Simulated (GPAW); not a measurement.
**SiS2 (I-42d): the Si K absorption edge**

How does the Si K edge of SiS2 (I-42d) move when the bonds are compressed or stretched?

Calculated with GPAW 26.7.0; X-ray absorption from dipole matrix elements to empty bands, plane-wave PAW LDA.

Report form: the programs' logs are mostly left out.

## Step 1: Starting point

It takes space group I-42d (No. 122, tetragonal). Conventional cell: a = 5.420 Å, b = 5.420 Å, c = 8.718 Å, α = 90.00°, β = 90.00°, γ = 90.00°. Nearest to S lie 2 Si at 2.13 Å. Si has 4 S at 2.13 Å nearest. Farther neighbours and most contacts between anions are not listed.

## Step 2: The field without a hole

A plain self-consistent run shows whether there is a gap, which decides the set-up of the core-hole run.

scf.py reads:

```python
import numpy as np
from ase import Atoms
from ase.parallel import parprint, paropen
from gpaw import GPAW, PW, FermiDirac, Mixer, MixerDif, setup_paths
from gpaw.test import gen
setup_paths.insert(0, '.')
gen('Si', name='nch1s', xcname='LDA', corehole=(1, 0, 0), write_xml=True)
from gpaw.mpi import world
world.barrier()

atoms = Atoms('S4Si2',
    cell=[[-2.71, 2.71, 4.359],
     [2.71, -2.71, 4.359],
     [2.71, 2.71, -4.359]],
    scaled_positions=[[0.1022, 0.625, 0.9772],
     [0.875, 0.8978, 0.5228],
     [0.6478, 0.125, 0.0228],
     [0.375, 0.3522, 0.4772],
     [0.75, 0.25, 0.5],
     [0, 0, 0]],
    pbc=True)
atoms.calc = calc = GPAW(legacy_gpaw=True, mode=PW(430), xc='LDA', setups={4: 'nch1s'},
    kpts={'size': (7, 7, 7), 'gamma': True}, occupations=FermiDirac(0.05),
    charge=0, mixer=Mixer(0.1, 5, 50), maxiter=150,
    convergence={'density': 0.0001}, txt='scf.txt')
energy = atoms.get_potential_energy() + calc.get_reference_energy()
ef = calc.get_fermi_level()
out = dict(energy=energy, fermi=ef, forces=atoms.get_forces().tolist())
parprint(f'all-electron energy {energy:.4f} eV, Fermi level {ef:.4f} eV')
ev = np.array([[calc.get_eigenvalues(k, s) for k in range(len(calc.get_ibz_k_points()))] for s in range(calc.get_number_of_spins())])
out['homo'], out['lumo'], out['counts'] = ev[ev < ef].max(), ev[ev > ef].min(), sorted(set((ev < ef).sum((0, 2)).tolist()))
out['filled'] = (ev[:, 0] < ef).sum(1).tolist()
import json
with paropen('out.json', 'w') as f:
    json.dump(out, f)
```

On the command line:

```console
OMP_NUM_THREADS=1 mpirun -n 2 gpaw python scf.py
```

The job ended after 33 s (2 MPI ranks of Arm Neoverse V1, shared host; peak memory 0.23 GiB; 65 s of CPU time).

The mesh shows a gap of 2.81 eV, so the hole is first treated in a charged cell, without the excited electron.

## Step 3: Reference energy of the cell

The photon energy needs a difference of total energies, so the cell and mesh of the coming hole run are first run without a hole.

This run holds the same structure in another cell (a 5.804 → 5.420 Å, b 5.804 → 5.420 Å, α 124.3 → 117.8°, β 124.3 → 62.2°, γ 82.6 → 90.0°).

Changes to scf.py since step 2:

```diff
@@ -11,10 +11,10 @@
 atoms = Atoms('S4Si2',
-    cell=[[-2.71, 2.71, 4.359],
-     [2.71, -2.71, 4.359],
-     [2.71, 2.71, -4.359]],
-    scaled_positions=[[0.1022, 0.625, 0.9772],
-     [0.875, 0.8978, 0.5228],
-     [0.6478, 0.125, 0.0228],
-     [0.375, 0.3522, 0.4772],
-     [0.75, 0.25, 0.5],
+    cell=[[0, -5.42, 0],
+     [-5.42, 0, 0],
+     [2.71, -2.71, -4.359]],
+    scaled_positions=[[0.6478, 0.375, 0.25],
+     [0.375, 0.1022, 0.75],
+     [0.1022, 0.875, 0.25],
+     [0.875, 0.6478, 0.75],
+     [0.75, 0.75, 0.5],
      [0, 0, 0]],
@@ -22,3 +22,3 @@
 atoms.calc = calc = GPAW(legacy_gpaw=True, mode=PW(430), xc='LDA', setups={4: 'nch1s'},
-    kpts={'size': (7, 7, 7), 'gamma': True}, occupations=FermiDirac(0.05),
+    kpts={'size': (4, 4, 4), 'gamma': True}, occupations=FermiDirac(0.02),
     charge=0, mixer=Mixer(0.1, 5, 50), maxiter=150,
```

It took 11 s on 2 MPI ranks; peak memory 0.2 GiB; 22 s of CPU time.

Reference energy: -59050.092 eV with the cores included.

## Step 4: Spectrum with FCH, Si atom 5

The holes are 5.4 Å apart. In GPAW the data set carries the hole's charge, so charge=0 means a charged cell and charge=-1 a neutral one. The excited electron is left out and a uniform background balances the charge. After the field has converged, empty bands are computed with the density fixed and the dipole matrix elements are summed.

The absorber has 4 S at 2.13 Å (distorted tetrahedral, site symmetry -4).

xas.py reads:

```python
import numpy as np
from ase import Atoms
from ase.parallel import parprint, paropen
from gpaw import GPAW, PW, FermiDirac, Mixer, MixerDif, setup_paths
from gpaw.test import gen
setup_paths.insert(0, '.')
gen('Si', name='fch1s', xcname='LDA', corehole=(1, 0, 1), write_xml=True)
from gpaw.mpi import world
world.barrier()

atoms = Atoms('S4Si2',
    cell=[[0, -5.42, 0],
     [-5.42, 0, 0],
     [2.71, -2.71, -4.359]],
    scaled_positions=[[0.6478, 0.375, 0.25],
     [0.375, 0.1022, 0.75],
     [0.1022, 0.875, 0.25],
     [0.875, 0.6478, 0.75],
     [0.75, 0.75, 0.5],
     [0, 0, 0]],
    pbc=True)
atoms.calc = calc = GPAW(legacy_gpaw=True, mode=PW(430), xc='LDA', setups={4: 'fch1s'},
    kpts={'size': (4, 4, 4), 'gamma': True}, occupations=FermiDirac(0.02),
    charge=0, mixer=Mixer(0.1, 5, 50), maxiter=150,
    convergence={'density': 0.0001}, txt='scf.txt')
energy = atoms.get_potential_energy() + calc.get_reference_energy()
ef = calc.get_fermi_level()
out = dict(energy=energy, fermi=ef, forces=atoms.get_forces().tolist())
parprint(f'all-electron energy {energy:.4f} eV, Fermi level {ef:.4f} eV')
ev = np.array([[calc.get_eigenvalues(k, s) for k in range(len(calc.get_ibz_k_points()))] for s in range(calc.get_number_of_spins())])
out['homo'], out['lumo'], out['counts'] = ev[ev < ef].max(), ev[ev > ef].min(), sorted(set((ev < ef).sum((0, 2)).tolist()))
out['filled'] = (ev[:, 0] < ef).sum(1).tolist()

from ase.units import Ha
from gpaw.xas import dipole_matrix_elements
nb = int(calc.get_number_of_electrons() / 2) + 79
top, nb = nb, nb + 8 + nb // 12
nscf = calc.fixed_density(kpts={'size': (5, 5, 5), 'gamma': True}, nbands=nb,
    convergence={'bands': top, 'eigenstates': 1e-5}, maxiter=60, txt='nscf.txt')
cell = atoms.cell.array
ops = [cell.T @ U.T @ np.linalg.inv(cell.T) for U in nscf.wfs.kd.symmetry.op_scc]
filled = [16]  # bands filled in the ground state, by spin
E = np.arange(-6, 34, 0.1)
fwhm = np.interp(E, [4, 25], [0.9, 3.5])
Y, X, zero, highest = 0, 0, 1e9, 1e9
for spin in range(nscf.get_number_of_spins()):
    wfs = nscf.wfs
    A = dipole_matrix_elements(wfs.setups[4])
    eps = np.zeros((wfs.kd.nibzkpts, nb))
    d = np.zeros((3, A.shape[1], wfs.kd.nibzkpts, nb), complex)
    for kpt in wfs.kpt_u:
        if kpt.s == spin and 4 in kpt.P_ani:
            eps[kpt.k] = kpt.eps_n * Ha
            d[:, :, kpt.k] = (kpt.weight * wfs.nspins / 2) ** 0.5 * np.inner(A, kpt.P_ani[4])
    world.sum(eps)
    world.sum(d)
    T = np.einsum('amkn,bmkn->abkn', d, d.conj()).real
    T = sum(np.einsum('ai,ijkn,bj->abkn', R, T, R) for R in ops) / len(ops)
    empty = np.ones_like(eps, bool) & (np.arange(nb) >= filled[spin])
    zero, highest = min(zero, eps[empty].min()), min(highest, eps[:, top - 1].min())
    lines = [(eps, T, empty)] if spin == 0 else lines + [(eps, T, empty)]
for eps, T, empty in lines:
    f = np.einsum('aakn->akn', T).reshape(3, -1)
    x = eps.ravel() - zero
    w = np.interp(x, E, fwhm) / 2.35482
    g = np.exp(-0.5 * ((E[:, None] - x) / w) ** 2) / (w * (2 * np.pi) ** 0.5)
    Y = Y + (f * empty.ravel()) @ g.T
    X = X + (f * ~empty.ravel()) @ g.T
out.update(E=E.round(2).tolist(), xas=Y.tolist(), xes=X.tolist(), zero=zero, valid=highest - zero, nk=len(eps), nb=nb)
for i in range(0, len(E), 10):
    parprint(f'{E[i]:7.2f}', *(f'{v:10.3e}' for v in Y[:, i]))
import json
with paropen('out.json', 'w') as f:
    json.dump(out, f)
```

On the command line:

```console
OMP_NUM_THREADS=1 mpirun -n 2 gpaw python xas.py
```

Wall time 73 s (2 MPI ranks); peak memory 0.29 GiB; 2.4 min of CPU time.

The Si K spectrum, Si atom 5, full core hole (charged cell) (energy from the lowest empty level; intensity scaled to a mean of 1 over the first 20 eV; polarised curves are means over the symmetry-equivalent atoms):

```
E (eV)  isotropic  ε ⊥ c  ε ∥ c
  -2.0       0.00   0.00   0.00
  -1.0       0.00   0.00   0.00
   0.0       0.19   0.14   0.28
   1.0       2.24   2.06   2.58
   2.0       3.61   3.46   3.90
   3.0       1.28   1.28   1.28
   4.0       1.09   1.12   1.01
   5.0       0.89   1.18   0.32
   6.0       0.50   0.60   0.32
   7.0       0.59   0.69   0.39
   8.0       0.74   0.83   0.57
   9.0       0.80   0.80   0.80
  10.0       0.82   0.81   0.83
  11.0       0.82   0.80   0.87
  12.0       0.82   0.74   0.99
  13.0       0.81   0.71   1.03
  14.0       0.76   0.71   0.85
  15.0       0.73   0.77   0.65
  16.0       0.74   0.82   0.59
  17.0       0.75   0.80   0.64
  18.0       0.72   0.73   0.72
  19.0       0.74   0.71   0.79
  20.0       0.76   0.74   0.80
  21.0       0.76   0.76   0.75
  22.0       0.73   0.76   0.68
  23.0       0.69   0.73   0.59
  24.0       0.65   0.71   0.53
  25.0       0.63   0.69   0.51
  26.0       0.62   0.67   0.52
  27.0       0.59   0.62   0.53
  28.0       0.56   0.56   0.55
  29.0       0.54   0.52   0.59
  30.0       0.55   0.51   0.64
```

Main maxima below 24 eV (height): 1.7 eV (4.09) and 12.4 eV (0.82). A K edge sees empty p states on the absorber.

The hole costs E(hole) − E(ground) = 1840.69 eV, and the lowest empty level of the hole cell on the spectrum's mesh lies at 5.19 eV, which puts the zero at 1845.88 eV. One term is added: -14.86 eV, since the hole is spin-paired here and a spin-polarised one costs that much less in the free atom (computed apart). The photon energy is then 1831.02 eV. The tabulated edge of the element is 1839 eV. The functional and the charged cell's background leave an error in such absolute values: in the free atom LDA prices this hole 7.8 eV below PBE (computed apart), and PBE is itself good to a few eV.

## Step 5: Reference energy of the cell

The cell changes for the next run, so it gets a reference energy of its own.

The cell differs from the one that the last finished run ended in (a 5.420 → 5.252 Å, b 5.420 → 5.252 Å, c 5.804 → 5.625 Å).

Changes to scf.py since step 3:

```diff
@@ -11,5 +11,5 @@
 atoms = Atoms('S4Si2',
-    cell=[[0, -5.42, 0],
-     [-5.42, 0, 0],
-     [2.71, -2.71, -4.359]],
+    cell=[[0, -5.25226243, 0],
+     [-5.25226243, 0, 0],
+     [2.62613121, -2.62613121, -4.22409814]],
     scaled_positions=[[0.6478, 0.375, 0.25],
```

On the command line:

```console
OMP_NUM_THREADS=1 mpirun -n 2 gpaw python scf.py
```

Elapsed: 26 s, on 2 MPI ranks; peak memory 0.21 GiB; 51 s of CPU time.

Reference energy: -59049.793 eV with the cores included.

## Step 6: Spectrum with FCH, Si atom 5

Shorter bonds are expected to push antibonding states and scattering resonances up, and longer ones down; the cell is scaled to test that.

Changed against the first core-hole run: volume scale from 1 to 0.91.

Changes to xas.py since step 4:

```diff
@@ -11,5 +11,5 @@
 atoms = Atoms('S4Si2',
-    cell=[[0, -5.42, 0],
-     [-5.42, 0, 0],
-     [2.71, -2.71, -4.359]],
+    cell=[[0, -5.25226243, 0],
+     [-5.25226243, 0, 0],
+     [2.62613121, -2.62613121, -4.22409814]],
     scaled_positions=[[0.6478, 0.375, 0.25],
@@ -35,3 +35,3 @@
 from gpaw.xas import dipole_matrix_elements
-nb = int(calc.get_number_of_electrons() / 2) + 79
+nb = int(calc.get_number_of_electrons() / 2) + 72
 top, nb = nb, nb + 8 + nb // 12
```

On the command line:

```console
OMP_NUM_THREADS=1 mpirun -n 2 gpaw python xas.py
```

It took 3.1 min on 2 MPI ranks; peak memory 0.41 GiB.

```
E (eV)  first run  this run
  -2.0       0.00      0.00
  -1.0       0.00      0.00
   0.0       0.19      0.24
   1.0       2.24      2.01
   2.0       3.61      3.18
   3.0       1.28      1.26
   4.0       1.09      1.19
   5.0       0.89      0.96
   6.0       0.50      0.58
   7.0       0.59      0.56
   8.0       0.74      0.72
   9.0       0.80      0.78
  10.0       0.82      0.79
  11.0       0.82      0.85
  12.0       0.82      0.87
  13.0       0.81      0.87
  14.0       0.76      0.85
  15.0       0.73      0.80
  16.0       0.74      0.77
  17.0       0.75      0.80
  18.0       0.72      0.80
  19.0       0.74      0.77
  20.0       0.76      0.78
  21.0       0.76      0.80
  22.0       0.73      0.79
  23.0       0.69      0.76
  24.0       0.65      0.71
  25.0       0.63      0.67
  26.0       0.62      0.65
  27.0       0.59      0.64
  28.0       0.56      0.62
  29.0       0.54      0.58
```

Against the first run the r.m.s. difference is 12 %. The highest intensity below 16 eV goes from 1.7 eV (4.09) to 1.8 eV (3.36).

The photon energy of the zero moves by -0.03 eV.

## Step 7: Cell without a hole, the energy reference

The cell differs from the one that the last finished run ended in (a 5.252 → 5.474 Å, b 5.252 → 5.474 Å, c 5.625 → 5.862 Å).

Changes to scf.py since step 5:

```diff
@@ -11,5 +11,5 @@
 atoms = Atoms('S4Si2',
-    cell=[[0, -5.25226243, 0],
-     [-5.25226243, 0, 0],
-     [2.62613121, -2.62613121, -4.22409814]],
+    cell=[[0, -5.47366686, 0],
+     [-5.47366686, 0, 0],
+     [2.73683343, -2.73683343, -4.40216122]],
     scaled_positions=[[0.6478, 0.375, 0.25],
```

On the command line:

```console
OMP_NUM_THREADS=1 mpirun -n 2 gpaw python scf.py
```

The job ended after 13 s (2 MPI ranks; peak memory 0.2 GiB).

Reference energy: -59050.056 eV with the cores included.

## Step 8: Spectrum with FCH, Si atom 5

Changed against the first core-hole run: volume scale from 1 to 1.03.

Changes to xas.py since step 6:

```diff
@@ -11,5 +11,5 @@
 atoms = Atoms('S4Si2',
-    cell=[[0, -5.25226243, 0],
-     [-5.25226243, 0, 0],
-     [2.62613121, -2.62613121, -4.22409814]],
+    cell=[[0, -5.47366686, 0],
+     [-5.47366686, 0, 0],
+     [2.73683343, -2.73683343, -4.40216122]],
     scaled_positions=[[0.6478, 0.375, 0.25],
@@ -35,3 +35,3 @@
 from gpaw.xas import dipole_matrix_elements
-nb = int(calc.get_number_of_electrons() / 2) + 72
+nb = int(calc.get_number_of_electrons() / 2) + 81
 top, nb = nb, nb + 8 + nb // 12
```

On the command line:

```console
OMP_NUM_THREADS=1 mpirun -n 2 gpaw python xas.py
```

Wall time 83 s (2 MPI ranks); peak memory 0.3 GiB.

```
E (eV)  first run  this run
  -2.0       0.00      0.00
  -1.0       0.00      0.00
   0.0       0.19      0.17
   1.0       2.24      2.25
   2.0       3.61      3.77
   3.0       1.28      1.31
   4.0       1.09      1.06
   5.0       0.89      0.87
   6.0       0.50      0.48
   7.0       0.59      0.60
   8.0       0.74      0.74
   9.0       0.80      0.81
  10.0       0.82      0.82
  11.0       0.82      0.81
  12.0       0.82      0.81
  13.0       0.81      0.79
  14.0       0.76      0.73
  15.0       0.73      0.71
  16.0       0.74      0.73
  17.0       0.75      0.73
  18.0       0.72      0.71
  19.0       0.74      0.74
  20.0       0.76      0.76
  21.0       0.76      0.74
  22.0       0.73      0.71
  23.0       0.69      0.67
  24.0       0.65      0.64
  25.0       0.63      0.62
  26.0       0.62      0.60
  27.0       0.59      0.57
  28.0       0.56      0.55
  29.0       0.54      0.54
  30.0       0.55      0.56
```

Against the first run the r.m.s. difference is 4 %. The highest intensity below 16 eV goes from 1.7 eV (4.09) to 1.7 eV (4.30).

The photon energy of the zero moves by -0.02 eV.

## Step 9: Reference energy of the cell

The cell differs from the one that the last finished run ended in (a 5.474 → 5.526 Å, b 5.474 → 5.526 Å, c 5.862 → 5.918 Å).

Changes to scf.py since step 7:

```diff
@@ -11,5 +11,5 @@
 atoms = Atoms('S4Si2',
-    cell=[[0, -5.47366686, 0],
-     [-5.47366686, 0, 0],
-     [2.73683343, -2.73683343, -4.40216122]],
+    cell=[[0, -5.5263015, 0],
+     [-5.5263015, 0, 0],
+     [2.76315075, -2.76315075, -4.44449229]],
     scaled_positions=[[0.6478, 0.375, 0.25],
```

On the command line:

```console
OMP_NUM_THREADS=1 mpirun -n 2 gpaw python scf.py
```

It took 15 s on 2 MPI ranks; peak memory 0.21 GiB; 29 s of CPU time.

Reference energy: -59049.968 eV with the cores included.

## Step 10: Spectrum with FCH, Si atom 5

Changed against the first core-hole run: volume scale from 1 to 1.06.

Changes to xas.py since step 8:

```diff
@@ -11,5 +11,5 @@
 atoms = Atoms('S4Si2',
-    cell=[[0, -5.47366686, 0],
-     [-5.47366686, 0, 0],
-     [2.73683343, -2.73683343, -4.40216122]],
+    cell=[[0, -5.5263015, 0],
+     [-5.5263015, 0, 0],
+     [2.76315075, -2.76315075, -4.44449229]],
     scaled_positions=[[0.6478, 0.375, 0.25],
@@ -35,3 +35,3 @@
 from gpaw.xas import dipole_matrix_elements
-nb = int(calc.get_number_of_electrons() / 2) + 81
+nb = int(calc.get_number_of_electrons() / 2) + 84
 top, nb = nb, nb + 8 + nb // 12
```

On the command line:

```console
OMP_NUM_THREADS=1 mpirun -n 2 gpaw python xas.py
```

Run time: 86 s. Hardware: 2 MPI ranks; peak memory 0.31 GiB.

```csv
E (eV),first run,this run
-2.0,0.00,0.00
-1.0,0.00,0.00
0.0,0.19,0.14
1.0,2.24,2.21
2.0,3.61,3.98
3.0,1.28,1.34
4.0,1.09,1.04
5.0,0.89,0.85
6.0,0.50,0.46
7.0,0.59,0.60
8.0,0.74,0.74
9.0,0.80,0.81
10.0,0.82,0.82
11.0,0.82,0.79
12.0,0.82,0.79
13.0,0.81,0.76
14.0,0.76,0.71
15.0,0.73,0.70
16.0,0.74,0.72
17.0,0.75,0.71
18.0,0.72,0.71
19.0,0.74,0.74
20.0,0.76,0.75
21.0,0.76,0.73
22.0,0.73,0.70
23.0,0.69,0.66
24.0,0.65,0.63
25.0,0.63,0.62
26.0,0.62,0.59
27.0,0.59,0.56
28.0,0.56,0.54
29.0,0.54,0.54
30.0,0.55,0.56
```

Against the first run the r.m.s. difference is 8 %. The highest intensity below 16 eV goes from 1.7 eV (4.09) to 1.7 eV (4.49).

The photon energy of the zero moves by -0.05 eV.

## Step 11: The volumes side by side

| volume | nearest distance (Å) | shift of the zero (eV) | maximum 1 (eV above own zero) |
| --- | --- | --- | --- |
| 0.91 | 2.065 | -0.03 | 1.8 |
| 1 | 2.131 | +0.00 | 1.7 |
| 1.03 | 2.152 | -0.02 | 1.7 |
| 1.06 | 2.173 | -0.05 | 1.7 |

The curves, each shifted by its zero's change so that they share one photon-energy axis, counted from the zero at V × 1:

```
E (eV)  V × 0.91  V × 1  V × 1.03  V × 1.06
  -2.0      0.00   0.00      0.00      0.00
  -1.0      0.00   0.00      0.00      0.00
   0.0      0.27   0.19      0.18      0.18
   1.0      2.08   2.24      2.34      2.46
   2.0      3.13   3.61      3.70      3.78
   3.0      1.26   1.28      1.30      1.33
   4.0      1.18   1.09      1.06      1.04
   5.0      0.96   0.89      0.85      0.80
   6.0      0.58   0.50      0.48      0.47
   7.0      0.56   0.59      0.60      0.61
   8.0      0.73   0.74      0.74      0.75
   9.0      0.78   0.80      0.81      0.81
  10.0      0.79   0.82      0.82      0.82
  11.0      0.85   0.82      0.81      0.79
  12.0      0.87   0.82      0.81      0.79
  13.0      0.87   0.81      0.79      0.76
  14.0      0.85   0.76      0.73      0.71
  15.0      0.79   0.73      0.71      0.70
  16.0      0.77   0.74      0.73      0.72
  17.0      0.80   0.75      0.73      0.71
  18.0      0.80   0.72      0.71      0.71
  19.0      0.77   0.74      0.74      0.74
  20.0      0.78   0.76      0.76      0.75
  21.0      0.80   0.76      0.74      0.73
  22.0      0.79   0.73      0.71      0.70
  23.0      0.76   0.69      0.67      0.65
  24.0      0.71   0.65      0.64      0.63
  25.0      0.67   0.63      0.62      0.61
  26.0      0.65   0.62      0.60      0.59
  27.0      0.64   0.59      0.57      0.56
  28.0      0.62   0.56      0.54      0.54
  29.0      0.58   0.54      0.54      0.55
```

## Step 12: Results

| Item | Value |
| --- | --- |
| absorber and edge | Si K, atom 5 of the ground-state input (counted from 1) |
| surroundings | 4 S at 2.13 Å (distorted tetrahedral, site symmetry -4) |
| highest intensity below 16 eV | 1.7 eV above the zero, height 4.09 |
| photon energy of the zero, with the added terms | 1831.0 eV (raw 1845.9 eV; LDA puts this hole about 8 eV below PBE, itself good to a few eV) |

In words: From V × 0.91 to V × 1.06 the nearest distance grows by 0.108 Å and the zero moves by -0.03 eV. Above their own zero, the maxima move from 1.8 to 1.7 eV. The Si K edge of atom 5, with 4 S at 2.13 Å (distorted tetrahedral, site symmetry -4), has its highest intensity of the first 16 eV at 1.7 eV above the zero, near 1833 eV in photon energy (LDA puts this hole about 8 eV below PBE, itself good to a few eV), 4.1 times the mean level of the first 20 eV (Gaussian full width 0.9 eV up to 4 eV, rising linearly to 3.5 eV at 25 eV). At the Si K edge of atom 5 polarisation matters most near 4.6 eV, where the curves differ by 1.0 on this scale. The holes are only 5.4 Å apart, so the shape is probably not converged with cell size; no larger cell was run here. The mesh is coarse (0.29 Å⁻¹ between points), so small maxima may be mesh ripples. Lifetime broadening is put in by hand, and intensities beyond about 20 eV depend on it and on the partial waves; weight that the partial waves miss at high energy is lost. The structure is a published determination, not relaxed.

[Logs are printed without paths, hosts, clocks, repeated set-up lines and the standing remarks that a program may print on its own settings, such as how far it seeks lower states.]

[Hosts, paths, dates, database ids (printed as entryN), source tags and the programs' standing remarks are cut or masked in the printed files.]

[Lists of maxima count a maximum above −3 eV only where it reaches 4 % of the highest in the window and stands out from its surroundings by 2 % of it (1.5 % where it reaches 55 %); shoulders and weaker maxima are passed over, and of the rest the first, up to two pre-edge ones and the few strongest are named.]
